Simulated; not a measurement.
**Charge state −1 of V_Li (site 2) in Li5SbO5 (C2/m)**

Aim: the structure, spin and electronic states of V_Li (site 2) in Li5SbO5 (C2/m) with charge −1. The model is a cell of 88 host atoms with 1 Li taken out.

Calculated with an electronic-structure code; plane-wave PAW DFT, PBEsol; relaxation and single points of a defect supercell at fixed charge in a uniform background.

## 1. The starting structure

The cell holds 87 atoms: 39 Li, 8 Sb and 40 O. Its edges and angles: a = 10.478 Å, b = 10.478 Å, c = 11.601 Å, α = 107.4°, β = 107.4°, γ = 45.2°. It derives from Li5SbO5 (space group C2/m). Nearest the centre at fractional (0.500, 0.500, 0.750): O83 at 1.95 Å, O22 at 1.95 Å, O20 at 2.12 Å, O86 at 2.12 Å, Li78 at 2.64 Å, Li16 at 2.64 Å, Sb72 at 2.90 Å, Sb82 at 2.90 Å. The cell carries charge −1.

Structure file:

```xyz
87
Lattice="9.6725 -4.0286 -0.0043 9.6725 4.0286 -0.0043 -3.7619 0.0000 10.9737" Properties=species:S:1:pos:R:3 pbc="T T T"
Li    1.5529    0.0000    3.6041
Li   -0.9405    0.0000    2.7434
Li    5.0423    0.0000    4.7159
Li    2.7493    0.0000    0.7667
Li    6.2387    0.0000    1.8784
Sb    0.0000    0.0000    0.0000
O    -0.1504    0.0000    4.5302
O     4.8363    0.0000   -0.0021
O     6.8633    0.0000    3.7355
O     0.9282    0.0000    1.7471
O     7.9420    0.0000    0.9524
Li   -0.3281    0.0000    9.0909
Li   -2.8214    0.0000    8.2302
Li    3.1614    0.0000   10.2027
Li    0.8683    0.0000    6.2535
Li    4.3578    0.0000    7.3653
Sb   -1.8809    0.0000    5.4868
O    -2.0313    0.0000   10.0170
O     2.9553    0.0000    5.4847
O     4.9824    0.0000    9.2223
O    -0.9527    0.0000    7.2339
O     6.0611    0.0000    6.4392
Li    6.3891    2.0143    3.6020
Li    3.8958    2.0143    2.7413
Li    9.8786    2.0143    4.7137
Li    7.5855    2.0143    0.7645
Li   11.0750    2.0143    1.8763
Sb    4.8363    2.0143   -0.0021
O     4.6858    2.0143    4.5281
O     9.6725    2.0143   -0.0043
O    11.6996    2.0143    3.7333
O     5.7645    2.0143    1.7450
O    12.7783    2.0143    0.9502
Li    4.5082    2.0143    9.0888
Li    2.0149    2.0143    8.2281
Li    7.9977    2.0143   10.2006
Li    5.7046    2.0143    6.2514
Li    9.1941    2.0143    7.3631
Sb    2.9553    2.0143    5.4847
O     2.8049    2.0143   10.0149
O     7.7916    2.0143    5.4826
O     9.8187    2.0143    9.2202
O     3.8836    2.0143    7.2318
O    10.8974    2.0143    6.4371
Li    6.3891   -2.0143    3.6020
Li    3.8958   -2.0143    2.7413
Li    9.8786   -2.0143    4.7137
Li    7.5855   -2.0143    0.7645
Li   11.0750   -2.0143    1.8763
Sb    4.8363   -2.0143   -0.0021
O     4.6858   -2.0143    4.5281
O     9.6725   -2.0143   -0.0043
O    11.6996   -2.0143    3.7333
O     5.7645   -2.0143    1.7450
O    12.7783   -2.0143    0.9502
Li    4.5082   -2.0143    9.0888
Li    2.0149   -2.0143    8.2281
Li    7.9977   -2.0143   10.2006
Li    5.7046   -2.0143    6.2514
Li    9.1941   -2.0143    7.3631
Sb    2.9553   -2.0143    5.4847
O     2.8049   -2.0143   10.0149
O     7.7916   -2.0143    5.4826
O     9.8187   -2.0143    9.2202
O     3.8836   -2.0143    7.2318
O    10.8974   -2.0143    6.4371
Li   11.2254    0.0000    3.5999
Li    8.7321    0.0000    2.7391
Li   14.7149    0.0000    4.7116
Li   12.4218    0.0000    0.7624
Li   15.9112    0.0000    1.8742
Sb    9.6725    0.0000   -0.0043
O     9.5221    0.0000    4.5259
O    14.5088    0.0000   -0.0064
O    16.5359    0.0000    3.7312
O    10.6008    0.0000    1.7428
O    17.6145    0.0000    0.9481
Li    9.3445    0.0000    9.0867
Li   12.8339    0.0000   10.1984
Li   10.5408    0.0000    6.2492
Li   14.0303    0.0000    7.3610
Sb    7.7916    0.0000    5.4826
O     7.6412    0.0000   10.0127
O    12.6279    0.0000    5.4804
O    14.6549    0.0000    9.2180
O     8.7198    0.0000    7.2296
O    15.7336    0.0000    6.4349
```

The host's dielectric constants go in as inputs: (3.28, 3.42, 3.24) for the electrons alone, principal values (10.17, 11.71, 14.19) with the ions, from a response run on this crystal (DFPT, PBEsol) at that run's own cell.

The cell's shortest repeat is 8.1 Å.

## 2. Relaxing the atoms, PBEsol

Each atom starts 0.05 Å or so off its site in a random direction: a symmetric start keeps its symmetry, and would miss off-centre moves and Jahn–Teller distortions. Forces are taken at one point at (¼, ¼, ¼). The cell holds 1 electron more than the neutral one, with a uniform background that keeps it neutral on the whole.

qm1.relax/input.yaml reads:

```yaml
crystal:
  lattice:
    - [4.83626049, -2.01428815, -0.002135]
    - [4.83626049, 2.01428815, -0.002135]
    - [-1.88092547, 0.0, 5.48682516]
  atoms:
    - { symbol: Li, position: [0.28832333, 0.28832333, 0.65709259] }
    - { symbol: Li, position: [0.0, 0.0, 0.5] }
    - { symbol: Li, position: [0.6885477, 0.6885477, 0.86002782] }
    - { symbol: Li, position: [0.3114523, 0.3114523, 0.13997218] }
    - { symbol: Li, position: [0.71167667, 0.71167667, 0.34290741] }
    - { symbol: Sb, position: [0.0, 0.0, 0.0] }
    - { symbol: O, position: [0.14502679, 0.14502679, 0.82576217] }
    - { symbol: O, position: [0.5, 0.5, 0.0] }
    - { symbol: O, position: [0.84208943, 0.84208943, 0.68146151] }
    - { symbol: O, position: [0.15791057, 0.15791057, 0.31853849] }
    - { symbol: O, position: [0.85497321, 0.85497321, 0.17423783] }
  supercell: [2, 2, 2]
  defects: [{ vacancy: 78 }]
total_charge: -1
basis:
  ecutwfc: 420
  xc_grid: 2
hamiltonian:
  xc: pbesol
kpoints:
  mp_grid: { grid: [1, 1, 1], shift: [0.25, 0.25, 0.25] }
scf:
  occupations: { method: fixed }
  max_iter: 60
output:
  forces: true
  charged_corrections:
    epsilon: [3.28, 3.42, 3.24]
    static_epsilon: [[14.06, 0.0, 0.71], [0.0, 11.71, 0.0], [0.71, 0.0, 10.3]]
relax:
  f_tol: 0.02
  max_steps: 80
  random_displacement: { amplitude: 0.05, seed: 5321 }
checkpoint:
  write: "../qm1.relax.run"
  compress: false
  write_wavefunctions: true
  write_every: 100000
```

Started as:

```bash
$ dft run input.yaml --threads 4 --pin off --max-ram 7536MiB --backend cpu --events-out ev --progress --plain --runs-dir out
```

Numbers of over 12 decimals in the logs are rounded to 6 here.

Log:

```text
[... repeated set-up lines and file paths are left out, and long positions are rounded to six places ...]
Engine: dft, aarch64-unknown-linux-gnu
Pseudopotentials: kind: paw
Pseudopotential: Li, paw, valence charge 3, recommended cutoff 420 eV (normal), Li.paw
Pseudopotential: Sb, paw, valence charge 15, recommended cutoff 420 eV (normal), Sb.paw
Pseudopotential: O, paw, valence charge 6, recommended cutoff 420 eV (normal), O.paw
Functional definition: PBEsol
  exchange = pbesol_x
  correlation = pbesol_c
Crystal: 87 atoms, lattice volume = 855.080 Å³
Basis set: ecut = 420 eV, 16739 PW (Γ), exchange–correlation on 144×144×160 points (8 copies of the dense FFT grid, shifted against one another)
Bands: 326, of which v1, the nominal top of the filled ones, is band 239 counted from 1 (238 counted from 0)
Symmetry: 1 space group operations
k-points: 1
Non-local potential: Li, projectors of the file, l = 0: 3, l = 1: 2, l = 2: 1
Non-local potential: Sb, projectors of the file, l = 0: 2, l = 1: 2, l = 2: 2, l = 3: 2
Non-local potential: O, projectors of the file, l = 0: 2, l = 1: 2, l = 2: 1
PAW form: soft (Blöchl's): semilocal exchange-correlation on the pseudo side does not see the compensation charge
PAW frozen core: Sb, regenerated for the run's functional, and the local potential with it (the file was generated under x = pbe(κ = 0.804, μ = 0.219515), c = pbe(β = 0.066725))
PAW frozen core: O, regenerated for the run's functional, and the local potential with it (the file was generated under x = pbe(κ = 0.804, μ = 0.219515), c = pbe(β = 0.066725))
PAW one-centre angular grid: Li, 110 points (default); XC on 64 Gauss nodes
PAW one-centre angular grid: Sb, 590 points (default); XC on 64 Gauss nodes
PAW one-centre angular grid: O, 110 points (default); XC on 64 Gauss nodes
Initial density: superposition of atomic densities (neutral atoms scaled as one to the charged cell's electrons: chi_scale 0, normalization atom), corrected by the library's trained network
Initial wavefunctions: pseudopotential atomic-orbital guess
Functional: x = pbesol(κ = 0.804, μ = 0.123457), c = pbesol(β = 0.046)
SCF iter   1: F=—  HF=-81671.655489 eV  |F-HF|=—  |Δ(HF+E_count)|=         —  Δρ=1.63e-2  dr2=1.74e0  ethr=1.77e-3  ⟨swp⟩=4.0  Hψ=1066  notcnv=0  defer=84
preconditioner: auto → Resta (q_TF=auto, 2.476 Å⁻¹)  ε∞=3.2  [insulator: Δε(μ)=2.807 eV  Ē_g=15.228 eV  n_scr=210 (ndim 8)  ℏωp=22.7 eV  f_vac=0.095  ε∞_Penn≈3.2]
SCF iter   2: F=—  HF=-81671.125933 eV  |F-HF|=—  |Δ(HF+E_count)|=   5.30e-1  Δρ=3.22e-3  dr2=6.47e-2  ethr=3.63e-4  ⟨swp⟩=2.0  Hψ=442  notcnv=0  defer=85
SCF iter   3: F=—  HF=-81671.109833 eV  |F-HF|=—  |Δ(HF+E_count)|=   1.61e-2  Δρ=1.41e-3  dr2=1.60e-2  ethr=1.35e-5  ⟨swp⟩=2.0  Hψ=445  notcnv=0  defer=85
SCF iter   4: F=—  HF=-81671.107172 eV  |F-HF|=—  |Δ(HF+E_count)|=   2.66e-3  Δρ=3.80e-4  dr2=1.53e-3  ethr=3.34e-6  ⟨swp⟩=2.0  Hψ=441  notcnv=0  defer=85
SCF iter   5: F=—  HF=-81671.107124 eV  |F-HF|=—  |Δ(HF+E_count)|=   4.73e-5  Δρ=3.33e-4  dr2=8.95e-4  ethr=3.20e-7  ⟨swp⟩=2.0  Hψ=404  notcnv=0  defer=85
SCF iter   6: F=—  HF=-81671.107088 eV  |F-HF|=—  |Δ(HF+E_count)|=   3.58e-5  Δρ=7.35e-5  dr2=7.11e-5  ethr=1.87e-7  ⟨swp⟩=2.0  Hψ=381  notcnv=0  defer=83
SCF iter   7: F=—  HF=-81671.107207 eV  |F-HF|=—  |Δ(HF+E_count)|=   1.18e-4  Δρ=6.27e-5  dr2=3.07e-5  ethr=2.09e-9  ⟨swp⟩=4.0  Hψ=967  notcnv=0
SCF iter   8: F=-81671.107217 eV  HF=-81671.107213 eV  |F-HF|=3.97e-6  |Δ(HF+E_count)|=   6.94e-6  Δρ=1.78e-5  dr2=2.93e-6  ethr=2.09e-9  ⟨swp⟩=2.0  Hψ=928  notcnv=0
SCF 1 converged in 8 iterations: F = -81671.107217 eV  dr2 = 2.93e-6
  greatest PAW one-centre occupation: 1.000 electrons in one spin orbital (limit 2), on the Li atom at site 79 (counted from 0), in its partial waves of l = 0
relax step   1: F+E_penalty+E_count = -81671.10721745 eV  Δ(F+E_penalty+E_count) = +0.000e0 eV  max|allowed force component| = 3.324e0 eV/Å  Δτ_max = 0.0000 Å  (8 SCF iters, dr2 threshold 1.00e-5 eV, accepted)
[... the SCF cycles and remarks between the steps are left out from here to the last step ...]
relax step   2: F+E_penalty+E_count = -81672.37445436 eV  Δ(F+E_penalty+E_count) = -1.267e0 eV  max|allowed force component| = 7.908e-1 eV/Å  Δτ_max = 0.1459 Å  (6 SCF iters, dr2 threshold 1.00e-4 eV, accepted)
relax step   3: F+E_penalty+E_count = -81672.78132833 eV  Δ(F+E_penalty+E_count) = -4.069e-1 eV  max|allowed force component| = 1.111e-1 eV/Å  Δτ_max = 0.2000 Å  (7 SCF iters, dr2 threshold 3.91e-5 eV, accepted)
relax step   4: F+E_penalty+E_count = -81672.83320945 eV  Δ(F+E_penalty+E_count) = -5.188e-2 eV  max|allowed force component| = 3.645e-2 eV/Å  Δτ_max = 0.1434 Å  (8 SCF iters, dr2 threshold 7.72e-7 eV, accepted)
relax step   5: F+E_penalty+E_count = -81672.83903790 eV  Δ(F+E_penalty+E_count) = -5.828e-3 eV  max|allowed force component| = 9.112e-3 eV/Å  Δτ_max = 0.0460 Å  (8 SCF iters, accepted)
relax step   6: F+E_penalty+E_count = -81672.83934225 eV  Δ(F+E_penalty+E_count) = -3.043e-4 eV  max|allowed force component| = 8.501e-3 eV/Å  Δτ_max = 0.0123 Å  (7 SCF iters, accepted)
relax step   7: F+E_penalty+E_count = -81672.83964928 eV  Δ(F+E_penalty+E_count) = -3.070e-4 eV  max|allowed force component| = 1.080e-2 eV/Å  Δτ_max = 0.0107 Å  (7 SCF iters, accepted)
SCF iter   1: F=—  HF=-81672.841174 eV  |F-HF|=—  |Δ(HF+E_count)|=         —  Δρ=8.92e-4  dr2=3.04e-3  ethr=6.95e-6  ⟨swp⟩=4.0  Hψ=563  notcnv=0  defer=85
SCF iter   2: F=—  HF=-81672.840906 eV  |F-HF|=—  |Δ(HF+E_count)|=   2.68e-4  Δρ=4.78e-4  dr2=1.03e-3  ethr=6.36e-7  ⟨swp⟩=1.0  Hψ=334  notcnv=0  defer=85
SCF iter   3: F=—  HF=-81672.840833 eV  |F-HF|=—  |Δ(HF+E_count)|=   7.36e-5  Δρ=1.90e-4  dr2=2.56e-4  ethr=2.16e-7  ⟨swp⟩=2.0  Hψ=396  notcnv=0  defer=83
SCF iter   4: F=—  HF=-81672.840776 eV  |F-HF|=—  |Δ(HF+E_count)|=   5.65e-5  Δρ=4.21e-5  dr2=7.20e-6  ethr=5.36e-8  ⟨swp⟩=2.0  Hψ=397  notcnv=0  defer=83
SCF iter   5: F=—  HF=-81672.840215 eV  |F-HF|=—  |Δ(HF+E_count)|=   5.61e-4  Δρ=1.96e-5  dr2=2.39e-6  ethr=1.51e-9  ⟨swp⟩=2.0  Hψ=482  notcnv=0  defer=83
SCF iter   6: F=—  HF=-81672.840215 eV  |F-HF|=—  |Δ(HF+E_count)|=   1.36e-7  Δρ=5.16e-6  dr2=1.78e-7  ethr=5.00e-10  ⟨swp⟩=2.0  Hψ=399  notcnv=0  defer=83
SCF iter   7: F=-81672.840215 eV  HF=-81672.840215 eV  |F-HF|=2.04e-8  |Δ(HF+E_count)|=   7.07e-8  Δρ=1.65e-6  dr2=2.05e-8  ethr=2.09e-11  ⟨swp⟩=4.0  Hψ=730  notcnv=0
SCF 8 converged in 7 iterations: F = -81672.840215 eV  dr2 = 2.05e-8
relax step   8: F+E_penalty+E_count = -81672.84021519 eV  Δ(F+E_penalty+E_count) = -5.659e-4 eV  max|allowed force component| = 1.369e-2 eV/Å  Δτ_max = 0.0212 Å  (7 SCF iters, accepted)
NSCF: frozen V_eff on 1 k-points
the band table was solved once a step of the walk had ended and its energy, with any forces and stress, was formed, with the checks that follow a solve (1522 applications of the Hamiltonian). They found nothing against the state; [...]
SCF converged after 7 iterations
Free energy (F): -81672.840215 eV
Harris-Foulkes:  -81672.840215 eV  (|F-HF|=2.04e-8)
Internal energy: -81672.840215 eV  (E = F + TS)
E sigma→0 (E₀):  -81672.840215 eV
Fermi energy:    4.995991 eV
--- Per-component energies (eV) ---
  E_band       = -5050.790034
  E_kinetic    = 9620.361677
  E_local      = -36372.406252  (includes V_loc(G=0)·N_el)
  E_nonlocal   = 3636.587429
  E_hartree    = 14577.362325
  E_xc         = -4477.223396
  E_vxc        = -5118.152593  (∫ρ·V_xc dr)
  E_paw        = -42939.009138  (= ΣΔE_a)
  E_vpaw       = -5972.005397  (= ΣTr[D̂ρ^β])
  E_aug_tail   = 0.098510  (compensation charges beyond the density's cutoff)
  E_ewald      = -25722.677744
  E_core_change = 4.066372  (= ΣΔE_core)
  E_smearing   = -0.000000  (= −TS)
  E_closure    = 0.000000  (closes the sum)
  E_deformation_potential = -16.289231  (in the stress; not in F)
  Σ components = -81672.840215   (vs F -81672.840215, Δ=0.00e0)
--- Forces (eV/Å), atoms counted from 1 ---
  atom   1  Li     0.00478406     0.00129488     0.00678987
  atom   2  Li     0.00013626    -0.00038048     0.00013433
  [... 13 atoms left out ...]
  atom  16  Li    -0.00279708    -0.00174536    -0.00345950
  [... 3 atoms left out ...]
  atom  20  O      0.00695014     0.00170389     0.01144036
  [... 1 atom left out ...]
  atom  22  O     -0.00885727    -0.00241067    -0.00276775
  [... 13 atoms left out ...]
  atom  36  Li     0.00068442    -0.00076937     0.00195961
  [... 21 atoms left out ...]
  atom  58  Li    -0.00159197     0.00041083     0.00183404
  [... 13 atoms left out ...]
  atom  72  Sb    -0.00196576    -0.00185454    -0.00829581
  [... 5 atoms left out ...]
  atom  78  Li     0.00289551     0.00138644     0.00279680
  [... 3 atoms left out ...]
  atom  82  Sb     0.00107684     0.00202294     0.01130414
  atom  83  O      0.00823755     0.00309608     0.00272527
  [... 2 atoms left out ...]
  atom  86  O     -0.00648599    -0.00058520    -0.01213647
  [... 1 atom left out ...]
  max |Σ_I F_I| component: 4.92e-6 eV/Å
--- Charged-cell corrections in eV (Makov–Payne, q = -1.000 e, ε = [[14.060, 0.000, 0.710], [0.000, 11.710, 0.000], [0.710, 0.000, 10.300]]) ---
  F (periodic)     = -81672.840215  (uncorrected; the corrections below are reported, never added to it)
  E_corr1          = +0.174125  (monopole, q²α_M/2ε̄L, of the cell on which ε is isotropic)
  F Makov-Payne    = -81672.666090  (F + E_corr1; no measured alignment; for a localised charge, not one spread in a band: unchecked)
  no potential alignment in this run, which stands beside a crystal: run the host's input off dft write-host-input, and read the two finished runs by dft place-levels (neither reads a slab, a wire or a sheet, whose cell leaves a vacuum)
--- Band table (eV) ---
  k-point 0: bands = ["-37.6842", "-37.6217", "-37.6009", "-37.5602", [... 318 left out ...] "17.0432", "17.1043", "17.2251", "17.3546"]
--- Relaxed structure (8 steps of the walk, 8 accepted, 0 SCFs on fresh bases) ---
  F+E_penalty+E_count = -81672.84021519 eV   max|allowed force component| = 1.369e-2 eV/Å
  atoms:
    - { symbol: Li, position: [0.146847, 0.146314, 0.329708] }
    - { symbol: Li, position: [-0.000564, 0.000429, 0.249756] }
    [... 13 atoms left out ...]
    - { symbol: Li, position: [0.369960, 0.370608, 0.681839] }
    [... 3 atoms left out ...]
    - { symbol: O, position: [0.408818, 0.419660, 0.849530] }
    [... 1 atom left out ...]
    - { symbol: O, position: [0.426638, 0.423570, 0.576617] }
    [... 13 atoms left out ...]
    - { symbol: Li, position: [0.347253, 0.838349, 0.928919] }
    [... 21 atoms left out ...]
    - { symbol: Li, position: [0.835289, 0.347635, 0.927571] }
    [... 13 atoms left out ...]
    - { symbol: Sb, position: [0.498058, 0.499033, -0.002066] }
    [... 5 atoms left out ...]
    - { symbol: Li, position: [0.629081, 0.630096, 0.817694] }
    [... 3 atoms left out ...]
    - { symbol: Sb, position: [0.501014, 0.501633, 0.501584] }
    - { symbol: O, position: [0.572258, 0.577278, 0.922912] }
    [... 2 atoms left out ...]
    - { symbol: O, position: [0.590075, 0.581173, 0.650007] }
    [... 1 atom left out ...]
```

Wall time 2 min (4 threads of Arm Neoverse V1, shared host); peak memory 1.9 GiB; 7.4 min of CPU time.

Relaxation path:

```tsv
step	energy less that of the first step (eV)	largest force component (eV/Å)
1	0.0000	3.3243
2	-1.2672	0.7908
3	-1.6741	0.1111
4	-1.7260	0.0364
5	-1.7318	0.0091
6	-1.7321	0.0085
7	-1.7324	0.0108
8	-1.7330	0.0137
```

The atoms that moved most (Å, from the sites as typed, ahead of the random displacement, the mean shift of all atoms taken out):

```tsv
atom	dx	dy	dz	length
O74	-0.045	0.002	0.294	0.298
O19	0.044	-0.002	-0.294	0.298
Li16	0.241	-0.001	0.116	0.267
Li78	-0.241	0.001	-0.116	0.267
O84	-0.002	0.000	0.233	0.233
O8	0.004	0.001	-0.233	0.233
O20	-0.164	0.040	0.099	0.196
O86	0.164	-0.039	-0.099	0.196
```

The largest force component ends at 0.0137 eV/Å, within the tolerance of 0.02 eV/Å. The energy fell by 1.73 eV, counted from the randomly displaced start.

Neighbours of the ideal centre at the end:

```tsv
atom	distance (Å)
O83	2.057
O22	2.062
O20	2.309
O86	2.310
Li78	2.371
Li16	2.374
Sb72	2.885
Sb82	2.890
```

(Part 1 of 2 ends here.)

[Logs are printed without paths, hosts, clocks, repeated set-up lines and the standing remarks that a program may print on its own settings, such as how far it seeks lower states.]

[Hosts, paths, dates, database ids (printed as entryN), source tags and the programs' standing remarks are cut or masked in the printed files.]

[A defect's name tells the site on which it was built; relaxed atoms can leave that site.]

[For some hosts the program warned that the k-mesh of the response run may be too coarse for force constants and the static dielectric constant; such warnings are not shown here.]
